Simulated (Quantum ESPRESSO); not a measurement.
# GaP: band edges against volume, part 2 of 3

How do the gap and the masses of GaP follow its volume? The cell was relaxed beforehand at this level; its volume lies 3.1 % over that of the starting entry.

Quantum ESPRESSO 7.5; DFT PBE, scalar-relativistic, plane waves, PseudoDojo norm-conserving pseudopotentials, table sr-pbe-0.4.1-standard.

So far, gap (eV): step 4 (band edges, V/V0 = 1) 1.57; step 6 (cell volume -2.0 %) 1.61; step 8 (cell volume +2.0 %) 1.41.

## 9. Cell, V/V0 = 0.96

The cell differs from the one that the last finished run ended in (a 3.920 → 3.841 Å, b 3.920 → 3.841 Å, c 3.920 → 3.841 Å).

The input, scf.in:

```
 &control
    calculation='scf',
    prefix='x',
    outdir='./tmp',
    pseudo_dir='./pseudo',
    tprnfor=.true.,
    tstress=.true.,
 /
 &system
    ibrav=0,
    nat=2,
    ntyp=2,
    ecutwfc=80.0,
    occupations='smearing',
    smearing='gaussian',
    degauss=0.001,
 /
 &electrons
    conv_thr=1.0d-10,
    mixing_beta=0.7,
    electron_maxstep=100,
 /
ATOMIC_SPECIES
 Ga     69.7230  Ga.upf
 P      30.9738  P.upf
CELL_PARAMETERS angstrom
     0.000000000    2.716128354    2.716128354
     2.716128354    0.000000000    2.716128354
     2.716128354    2.716128354    0.000000000
ATOMIC_POSITIONS crystal
 Ga     0.000000000   0.000000000   0.000000000
 P      0.750000000   0.750000000   0.750000000
K_POINTS automatic
 8 8 8 0 0 0
```

The run is started by

```sh
$ OMP_NUM_THREADS=1 mpirun -n 4 pw.x -nk 4 -in scf.in > scf.out
```

What it wrote:

```text
[banner, memory and clock lines left out]
Program PWSCF v.7.5

     Message from routine setup:
     using ibrav=0 with symmetry is DISCOURAGED, use correct ibrav instead

     G-vector sticks info

     bravais-lattice index     =            0
     lattice parameter (alat)  =       7.2588  a.u.
     unit-cell volume          =     270.4441 (a.u.)^3
     number of atoms/cell      =            2
     number of atomic types    =            2
[...]
Total force =     0.000000     Total SCF correction =     0.000000

     Computing stress (Cartesian axis) and pressure

          total   stress  (Ry/bohr**3)                   (kbar)     P=       34.85
   0.00023688  -0.00000000   0.00000000           34.85       -0.00        0.00
  -0.00000000   0.00023688   0.00000000           -0.00       34.85        0.00
   0.00000000   0.00000000   0.00023688            0.00        0.00       34.85

     XML data file, charge density, pseudopotentials, collected wavefunctions
[key lines of the parts left out:]
!    total energy              =    -166.85672997 Ry
the Fermi energy is     8.9235 ev
convergence has been achieved in   8 iterations
```

It took 6.4 s on 4 MPI ranks of Arm Neoverse V2, shared host; peak memory 0.21 GiB.

The pressure is 3.49 GPa.

The run ends at a pressure of 3.49 GPa.

## 10. Band edges, V/V0 = 0.96

The input, bands.in:

```
 &control
  verbosity = 'high'
    calculation='bands',
    prefix='x',
    outdir='./tmp',
    pseudo_dir='./pseudo',
 /
 &system
  nbnd = 17
    ibrav=0,
    nat=2,
    ntyp=2,
    ecutwfc=80.0,
    occupations='smearing',
    smearing='gaussian',
    degauss=0.001,
 /
 &electrons
  diago_full_acc = .true.
  diago_thr_init = 1.0d-9
    conv_thr=1.0d-10,
    mixing_beta=0.7,
    electron_maxstep=100,
 /
ATOMIC_SPECIES
 Ga     69.7230  Ga.upf
 P      30.9738  P.upf
CELL_PARAMETERS angstrom
     0.000000000    2.716128354    2.716128354
     2.716128354    0.000000000    2.716128354
     2.716128354    2.716128354    0.000000000
ATOMIC_POSITIONS crystal
 Ga     0.000000000   0.000000000   0.000000000
 P      0.750000000   0.750000000   0.750000000
K_POINTS crystal
 212
   0.000000000  0.000000000  0.000000000 1
   0.000000000  0.003458282  0.003458282 1
   0.003458282  0.000000000  0.003458282 1
   0.003458282  0.003458282  0.000000000 1
   0.002445375  0.002445375  0.004890749 1
  -0.002445375  0.002445375  0.000000000 1
   0.002445375  0.004890749  0.002445375 1
  -0.002445375  0.000000000  0.002445375 1
      [... 204 more points cut here ...]
```

The run is started by

```sh
$ OMP_NUM_THREADS=1 mpirun -n 4 pw.x -nk 4 -in bands.in > bands.out
```

What it wrote:

```text
[banner, memory and clock lines left out]
Program PWSCF v.7.5

     Atomic positions and unit cell read from directory:
     ./tmp/x.save/

     Message from routine setup:
     using ibrav=0 with symmetry is DISCOURAGED, use correct ibrav instead

     G-vector sticks info

     bravais-lattice index     =            0
     lattice parameter (alat)  =       7.2588  a.u.
     unit-cell volume          =     270.4441 (a.u.)^3
     number of atoms/cell      =            2
     number of atomic types    =            2
     number of electrons       =        18.00
[...]
k = 0.0049-0.0000 0.0000 (  3287 PWs)   bands (ev):

    -6.8362  -6.8362  -6.8362  -6.7357  -6.7357  -4.8227   7.7438   7.7453
[...]
20.2349

          k =-0.0000 0.0049 0.0000 (  3287 PWs)   bands (ev):

[...]
20.2349

          k = 0.0000-0.0000 0.0049 (  3287 PWs)   bands (ev):

[...]
20.2349

     [... levels at further points cut ...]
          k = 0.0106-0.0106-0.0106 (  3287 PWs)   bands (ev):

    -6.8364  -6.8362  -6.8362  -6.7357  -6.7357  -4.8199   7.7058   7.7421
     7.7421   9.6761  11.6387  11.6405  11.6405  16.6183  17.4748  17.4748
    20.2181

     XML data file, pseudopotentials, collected wavefunctions
```

Run time: 32 s. Hardware: 4 MPI ranks; peak memory 0.21 GiB; 2.1 min of CPU time.

Principal masses from central differences at 0.008 and 0.03 1/Å; none where several bands meet, where no mass tensor could be fitted or where the gap at the point is too small for a parabola; 0.04 and 0.08 1/Å away from Γ, extrapolated to zero step, since the plane-wave count jumps with k. Band extrema:

```
      band     point  k1      k2      k3  valleys in the zone  degeneracy  E - E_VBM (eV)  direct gap there (eV)  m1 (m_e)  m2 (m_e)  m3 (m_e)  DOS mass of one valley (m_e)  conductivity mass (m_e)  non-parabolicity (1/eV)
conduction         Γ   0       0       0                    1           1           1.902                  1.902     0.117     0.117     0.117                         0.117                    0.117                     0.79
conduction         L   0     0.5       0                    4           1           1.702                  2.833     0.136     0.136      1.81                         0.323                    0.197                        -
conduction  Γ-X 0.85   0  0.4266  0.4266                    6           1           1.576                  4.201     0.229     0.229      1.06                         0.381                    0.309                        -
   valence         Γ   0       0       0                    1           3               0                  1.902         -         -         -                             -                        -                        -
```

The gap is 1.576 eV, +10 meV against the first member of the series.

## 11. Cell, V/V0 = 1.04

The cell differs from the one that the last finished run ended in (a 3.841 → 3.945 Å, b 3.841 → 3.945 Å, c 3.841 → 3.945 Å).

Changes to scf.in since step 9:

```diff
@@ -26,5 +26,5 @@
 CELL_PARAMETERS angstrom
-     0.000000000    2.716128354    2.716128354
-     2.716128354    0.000000000    2.716128354
-     2.716128354    2.716128354    0.000000000
+     0.000000000    2.789572532    2.789572532
+     2.789572532    0.000000000    2.789572532
+     2.789572532    2.789572532    0.000000000
 ATOMIC_POSITIONS crystal
```

The run is started by

```sh
$ OMP_NUM_THREADS=1 mpirun -n 4 pw.x -nk 4 -in scf.in > scf.out
```

What it wrote:

```text
[banner, memory and clock lines left out]
Program PWSCF v.7.5

     Message from routine setup:
     using ibrav=0 with symmetry is DISCOURAGED, use correct ibrav instead

     G-vector sticks info

     bravais-lattice index     =            0
     lattice parameter (alat)  =       7.4551  a.u.
     unit-cell volume          =     292.9811 (a.u.)^3
     number of atoms/cell      =            2
     number of atomic types    =            2
[...]
Total force =     0.000000     Total SCF correction =     0.000000

     Computing stress (Cartesian axis) and pressure

          total   stress  (Ry/bohr**3)                   (kbar)     P=      -27.18
  -0.00018474  -0.00000000  -0.00000000          -27.18       -0.00       -0.00
  -0.00000000  -0.00018474  -0.00000000           -0.00      -27.18       -0.00
  -0.00000000  -0.00000000  -0.00018474           -0.00       -0.00      -27.18

     XML data file, charge density, pseudopotentials, collected wavefunctions
[key lines of the parts left out:]
!    total energy              =    -166.85701470 Ry
the Fermi energy is     7.5884 ev
convergence has been achieved in   9 iterations
```

Wall time 7.1 s (4 MPI ranks); peak memory 0.21 GiB.

The pressure is -2.72 GPa.

The run ends at a pressure of -2.72 GPa.

## 12. Band edges, V/V0 = 1.04

The input, bands.in:

```
 &control
  verbosity = 'high'
    calculation='bands',
    prefix='x',
    outdir='./tmp',
    pseudo_dir='./pseudo',
 /
 &system
  nbnd = 17
    ibrav=0,
    nat=2,
    ntyp=2,
    ecutwfc=80.0,
    occupations='smearing',
    smearing='gaussian',
    degauss=0.001,
 /
 &electrons
  diago_full_acc = .true.
  diago_thr_init = 1.0d-9
    conv_thr=1.0d-10,
    mixing_beta=0.7,
    electron_maxstep=100,
 /
ATOMIC_SPECIES
 Ga     69.7230  Ga.upf
 P      30.9738  P.upf
CELL_PARAMETERS angstrom
     0.000000000    2.789572532    2.789572532
     2.789572532    0.000000000    2.789572532
     2.789572532    2.789572532    0.000000000
ATOMIC_POSITIONS crystal
 Ga     0.000000000   0.000000000   0.000000000
 P      0.750000000   0.750000000   0.750000000
K_POINTS crystal
 212
   0.000000000  0.000000000  0.000000000 1
   0.000000000  0.003551794  0.003551794 1
   0.003551794  0.000000000  0.003551794 1
   0.003551794  0.003551794  0.000000000 1
   0.002511498  0.002511498  0.005022995 1
  -0.002511498  0.002511498  0.000000000 1
   0.002511498  0.005022995  0.002511498 1
  -0.002511498  0.000000000  0.002511498 1
      [... 204 more points cut here ...]
```

The run is started by

```sh
$ OMP_NUM_THREADS=1 mpirun -n 4 pw.x -nk 4 -in bands.in > bands.out
```

What it wrote:

```text
[banner, memory and clock lines left out]
Program PWSCF v.7.5

     Atomic positions and unit cell read from directory:
     ./tmp/x.save/

     Message from routine setup:
     using ibrav=0 with symmetry is DISCOURAGED, use correct ibrav instead

     G-vector sticks info

     bravais-lattice index     =            0
     lattice parameter (alat)  =       7.4551  a.u.
     unit-cell volume          =     292.9811 (a.u.)^3
     number of atoms/cell      =            2
     number of atomic types    =            2
     number of electrons       =        18.00
[...]
k = 0.0050 0.0000-0.0000 (  3527 PWs)   bands (ev):

    -7.7360  -7.7360  -7.7360  -7.6587  -7.6587  -5.2622   6.7236   6.7260
[...]
18.9673

          k = 0.0000 0.0050-0.0000 (  3527 PWs)   bands (ev):

[...]
18.9682

          k =-0.0000 0.0000 0.0050 (  3527 PWs)   bands (ev):

[...]
18.9673

     [... levels at further points cut ...]
          k = 0.0109-0.0109-0.0109 (  3527 PWs)   bands (ev):

    -7.7362  -7.7360  -7.7360  -7.6587  -7.6587  -5.2596   6.6764   6.7231
     6.7231   8.0165  10.6290  10.6316  10.6316  15.2571  16.3469  16.3469
    18.9505

     XML data file, pseudopotentials, collected wavefunctions
```

The job ended after 35 s (4 MPI ranks; peak memory 0.21 GiB; 2.3 min of CPU time).

Principal masses from central differences at 0.008 and 0.03 1/Å; none where several bands meet, where no mass tensor could be fitted or where the gap at the point is too small for a parabola; 0.04 and 0.08 1/Å away from Γ, extrapolated to zero step, since the plane-wave count jumps with k. Band extrema:

```
      band     point  k1      k2      k3  valleys in the zone  degeneracy  E - E_VBM (eV)  direct gap there (eV)  m1 (m_e)  m2 (m_e)  m3 (m_e)  DOS mass of one valley (m_e)  conductivity mass (m_e)  non-parabolicity (1/eV)
conduction         Γ   0       0       0                    1           1            1.25                   1.25    0.0825    0.0825    0.0825                        0.0825                   0.0825                     0.96
conduction         L   0     0.5       0                    4           1            1.46                  2.479     0.131     0.131      1.78                         0.313                     0.19                        -
conduction  Γ-X 0.84   0  0.4215  0.4215                    6           1           1.699                  4.051     0.236     0.236     0.977                         0.379                    0.316                        -
   valence         Γ   0       0       0                    1           3               0                   1.25         -         -         -                             -                        -                        -
```

The gap is 1.250 eV, -316 meV against the first member of the series.

## 13. Cell, V/V0 = 0.94

The cell differs from the one that the last finished run ended in (a 3.945 → 3.814 Å, b 3.945 → 3.814 Å, c 3.945 → 3.814 Å).

Changes to scf.in since step 11:

```diff
@@ -26,5 +26,5 @@
 CELL_PARAMETERS angstrom
-     0.000000000    2.789572532    2.789572532
-     2.789572532    0.000000000    2.789572532
-     2.789572532    2.789572532    0.000000000
+     0.000000000    2.697133828    2.697133828
+     2.697133828    0.000000000    2.697133828
+     2.697133828    2.697133828    0.000000000
 ATOMIC_POSITIONS crystal
```

The run is started by

```sh
$ OMP_NUM_THREADS=1 mpirun -n 4 pw.x -nk 4 -in scf.in > scf.out
```

What it wrote:

```text
[banner, memory and clock lines left out]
Program PWSCF v.7.5

     Message from routine setup:
     using ibrav=0 with symmetry is DISCOURAGED, use correct ibrav instead

     G-vector sticks info

     bravais-lattice index     =            0
     lattice parameter (alat)  =       7.2080  a.u.
     unit-cell volume          =     264.8098 (a.u.)^3
     number of atoms/cell      =            2
     number of atomic types    =            2
[...]
Total force =     0.000000     Total SCF correction =     0.000000

     Computing stress (Cartesian axis) and pressure

          total   stress  (Ry/bohr**3)                   (kbar)     P=       55.15
   0.00037492   0.00000000   0.00000000           55.15        0.00        0.00
   0.00000000   0.00037492   0.00000000            0.00       55.15        0.00
   0.00000000   0.00000000   0.00037492            0.00        0.00       55.15

     XML data file, charge density, pseudopotentials, collected wavefunctions
[key lines of the parts left out:]
!    total energy              =    -166.85500016 Ry
the Fermi energy is     9.2858 ev
convergence has been achieved in   8 iterations
```

Elapsed: 6.3 s, on 4 MPI ranks; peak memory 0.21 GiB; 25 s of CPU time.

The pressure is 5.51 GPa.

The run ends at a pressure of 5.51 GPa.

## 14. Band edges, V/V0 = 0.94

The input, bands.in:

```
 &control
  verbosity = 'high'
    calculation='bands',
    prefix='x',
    outdir='./tmp',
    pseudo_dir='./pseudo',
 /
 &system
  nbnd = 17
    ibrav=0,
    nat=2,
    ntyp=2,
    ecutwfc=80.0,
    occupations='smearing',
    smearing='gaussian',
    degauss=0.001,
 /
 &electrons
  diago_full_acc = .true.
  diago_thr_init = 1.0d-9
    conv_thr=1.0d-10,
    mixing_beta=0.7,
    electron_maxstep=100,
 /
ATOMIC_SPECIES
 Ga     69.7230  Ga.upf
 P      30.9738  P.upf
CELL_PARAMETERS angstrom
     0.000000000    2.697133828    2.697133828
     2.697133828    0.000000000    2.697133828
     2.697133828    2.697133828    0.000000000
ATOMIC_POSITIONS crystal
 Ga     0.000000000   0.000000000   0.000000000
 P      0.750000000   0.750000000   0.750000000
K_POINTS crystal
 212
   0.000000000  0.000000000  0.000000000 1
   0.000000000  0.003434097  0.003434097 1
   0.003434097  0.000000000  0.003434097 1
   0.003434097  0.003434097  0.000000000 1
   0.002428274  0.002428274  0.004856547 1
  -0.002428274  0.002428274  0.000000000 1
   0.002428274  0.004856547  0.002428274 1
  -0.002428274  0.000000000  0.002428274 1
      [... 204 more points cut here ...]
```

The run is started by

```sh
$ OMP_NUM_THREADS=1 mpirun -n 4 pw.x -nk 4 -in bands.in > bands.out
```

What it wrote:

```text
[banner, memory and clock lines left out]
Program PWSCF v.7.5

     Atomic positions and unit cell read from directory:
     ./tmp/x.save/

     Message from routine setup:
     using ibrav=0 with symmetry is DISCOURAGED, use correct ibrav instead

     G-vector sticks info

     bravais-lattice index     =            0
     lattice parameter (alat)  =       7.2080  a.u.
     unit-cell volume          =     264.8098 (a.u.)^3
     number of atoms/cell      =            2
     number of atomic types    =            2
     number of electrons       =        18.00
[...]
k = 0.0049 0.0000-0.0000 (  3143 PWs)   bands (ev):

    -6.5927  -6.5927  -6.5927  -6.4852  -6.4852  -4.7019   8.0270   8.0284
[...]
20.5821

          k = 0.0000 0.0049-0.0000 (  3143 PWs)   bands (ev):

[...]
20.5821

          k =-0.0000 0.0000 0.0049 (  3143 PWs)   bands (ev):

[...]
20.5821

     [... levels at further points cut ...]
          k = 0.0105-0.0105-0.0105 (  3158 PWs)   bands (ev):

    -6.5929  -6.5926  -6.5926  -6.4852  -6.4852  -4.6991   7.9905   8.0251
     8.0251  10.1328  11.9155  11.9171  11.9171  16.9945  17.7847  17.7847
    20.5653

     XML data file, pseudopotentials, collected wavefunctions
```

Elapsed: 31 s, on 4 MPI ranks; peak memory 0.21 GiB.

Principal masses from central differences at 0.008 and 0.03 1/Å; none where several bands meet, where no mass tensor could be fitted or where the gap at the point is too small for a parabola; 0.04 and 0.08 1/Å away from Γ, extrapolated to zero step, since the plane-wave count jumps with k. Band extrema:

```
      band     point  k1      k2      k3  valleys in the zone  degeneracy  E - E_VBM (eV)  direct gap there (eV)  m1 (m_e)  m2 (m_e)  m3 (m_e)  DOS mass of one valley (m_e)  conductivity mass (m_e)  non-parabolicity (1/eV)
conduction         Γ   0       0       0                    1           1           2.077                  2.077     0.125     0.125     0.125                         0.125                    0.125                        -
conduction         L   0     0.5       0                    4           1           1.766                  2.929     0.138     0.138      1.82                         0.325                    0.199                        -
conduction  Γ-X 0.86   0  0.4285  0.4285                    6           1           1.538                   4.24     0.227     0.227       1.1                         0.384                    0.308                        -
   valence         Γ   0       0       0                    1           3               0                  2.077         -         -         -                             -                        -                        -
```

The gap is 1.538 eV, -28 meV against the first member of the series.

## 15. Cell, V/V0 = 1.06

The cell differs from the one that the last finished run ended in (a 3.814 → 3.970 Å, b 3.814 → 3.970 Å, c 3.814 → 3.970 Å).

Changes to scf.in since step 13:

```diff
@@ -26,5 +26,5 @@
 CELL_PARAMETERS angstrom
-     0.000000000    2.697133828    2.697133828
-     2.697133828    0.000000000    2.697133828
-     2.697133828    2.697133828    0.000000000
+     0.000000000    2.807340989    2.807340989
+     2.807340989    0.000000000    2.807340989
+     2.807340989    2.807340989    0.000000000
 ATOMIC_POSITIONS crystal
```

The run is started by

```sh
$ OMP_NUM_THREADS=1 mpirun -n 4 pw.x -nk 4 -in scf.in > scf.out
```

What it wrote:

```text
[banner, memory and clock lines left out]
Program PWSCF v.7.5

     Message from routine setup:
     using ibrav=0 with symmetry is DISCOURAGED, use correct ibrav instead

     G-vector sticks info

     bravais-lattice index     =            0
     lattice parameter (alat)  =       7.5026  a.u.
     unit-cell volume          =     298.6153 (a.u.)^3
     number of atoms/cell      =            2
     number of atomic types    =            2
[...]
Total force =     0.000000     Total SCF correction =     0.000000

     Computing stress (Cartesian axis) and pressure

          total   stress  (Ry/bohr**3)                   (kbar)     P=      -38.83
  -0.00026395   0.00000000  -0.00000000          -38.83        0.00       -0.00
  -0.00000000  -0.00026395  -0.00000000           -0.00      -38.83       -0.00
   0.00000000  -0.00000000  -0.00026395            0.00       -0.00      -38.83

     XML data file, charge density, pseudopotentials, collected wavefunctions
[key lines of the parts left out:]
!    total energy              =    -166.85575649 Ry
the Fermi energy is     7.2810 ev
convergence has been achieved in   9 iterations
```

It took 7.1 s on 4 MPI ranks; peak memory 0.21 GiB; 28 s of CPU time.

The pressure is -3.88 GPa.

The run ends at a pressure of -3.88 GPa.

(Part 2 of 3 ends here.)

[Launcher and loader lines and one remark on files are left out of these logs.]

[Logs are printed without paths, hosts, clocks, repeated set-up lines and the standing remarks that a program may print on its own settings, such as how far it seeks lower states.]

[Hosts, paths, dates, database ids (printed as entryN), source tags and the programs' standing remarks are cut or masked in the printed files.]
